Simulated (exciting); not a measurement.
Consider C3N4, space group R3m.

```xyz
7
Lattice="2.3922 1.3811 3.5689 -2.3922 1.3811 3.5689 0.0000 -2.7623 3.5689" Properties=species:S:1:pos:R:3 pbc="T T T"
N    -1.1712    0.6762    3.5687
N     0.0000    0.0000    7.1264
N     0.0000   -1.3524    3.5687
N     1.1712    0.6762    3.5687
C    -1.1261   -0.6502    3.5670
C     1.1261   -0.6502    3.5670
C     0.0000    1.3003    3.5670
```

Absorber: atom 1, with 2 C at 1.33 Å (bent, 116°, site symmetry m). Method: exciting, all-electron LAPW+lo, LDA, exchange and screened direct term (singlet BSE), 3×3×3 shifted k points, 26 conduction bands, |G+q| up to 3 bohr⁻¹, full RPA screening with nempty = 51, Lorentzian half width 0.45 eV.

Question: Predict the N K near-edge structure at this level.

Bound core exciton? Yes on this mesh: the first bright state (over 5 % of the brightest) lies at -2.26 eV from the Kohn–Sham onset and at -2.41 eV from the lowest bare transition of its own mesh; weaker or dark states reach down to -2.39 eV. Maxima (height): -2.3 eV (1.00), 2.8 eV (0.41), 4.6 eV (0.37), 7.4 eV (0.72), 10.0 eV (0.34) and 15.8 eV (0.40).

Energy from the Kohn–Sham onset, core level to the lowest empty state found on the meshes used; Im ε in relative units:

```tsv
E (eV)	Im ε
-6.0	0.02
-5.5	0.02
-5.0	0.03
-4.5	0.05
-4.0	0.07
-3.5	0.13
-3.0	0.28
-2.5	0.79
-2.0	0.75
-1.5	0.27
-1.0	0.14
-0.5	0.10
0.0	0.10
0.5	0.10
1.0	0.13
1.5	0.15
2.0	0.18
2.5	0.30
3.0	0.39
3.5	0.28
4.0	0.28
4.5	0.36
5.0	0.36
5.5	0.40
6.0	0.49
6.5	0.64
7.0	0.67
7.5	0.71
8.0	0.60
8.5	0.43
9.0	0.34
9.5	0.32
10.0	0.34
10.5	0.33
11.0	0.31
11.5	0.28
12.0	0.24
12.5	0.23
13.0	0.22
13.5	0.24
14.0	0.24
14.5	0.24
15.0	0.29
15.5	0.38
16.0	0.36
16.5	0.26
17.0	0.21
17.5	0.18
```

A mesh of 27 points doesn't converge binding energies, and fine structure above the first lines is partly noise of the mesh. The kernel cutoff is low for a compact core orbital, so the effect of exchange is a lower bound. The zero comes from the unshifted 4×4×4 ground-state mesh; it is exact only where the band minimum lies on that mesh. The structure is a Materials Project entry, computed there, and may be a hypothetical form.

What the underlying runs cost (exciting, LDA, LAPW, C3N4, 7 atoms), all on 2 MPI ranks of Arm Neoverse V1, shared host:

| run | k-mesh | empty bands | wall time |
| --- | --- | --- | --- |
| SCF | 4×4×4 | – | 7.8 min |
| core-level BSE, from stored matrix elements | 3×3×3 | 26 | 9.8 min |

Each time is that of one step. Some steps read the files of earlier runs, which need not all be listed here.

[Banner, clock and machine lines of the logs are left out without a mark of their own.]

[Logs are printed without paths, hosts, clocks, repeated set-up lines and the standing remarks that a program may print on its own settings, such as how far it seeks lower states.]

[Hosts, paths, dates, database ids (printed as entryN), source tags and the programs' standing remarks are cut or masked in the printed files.]
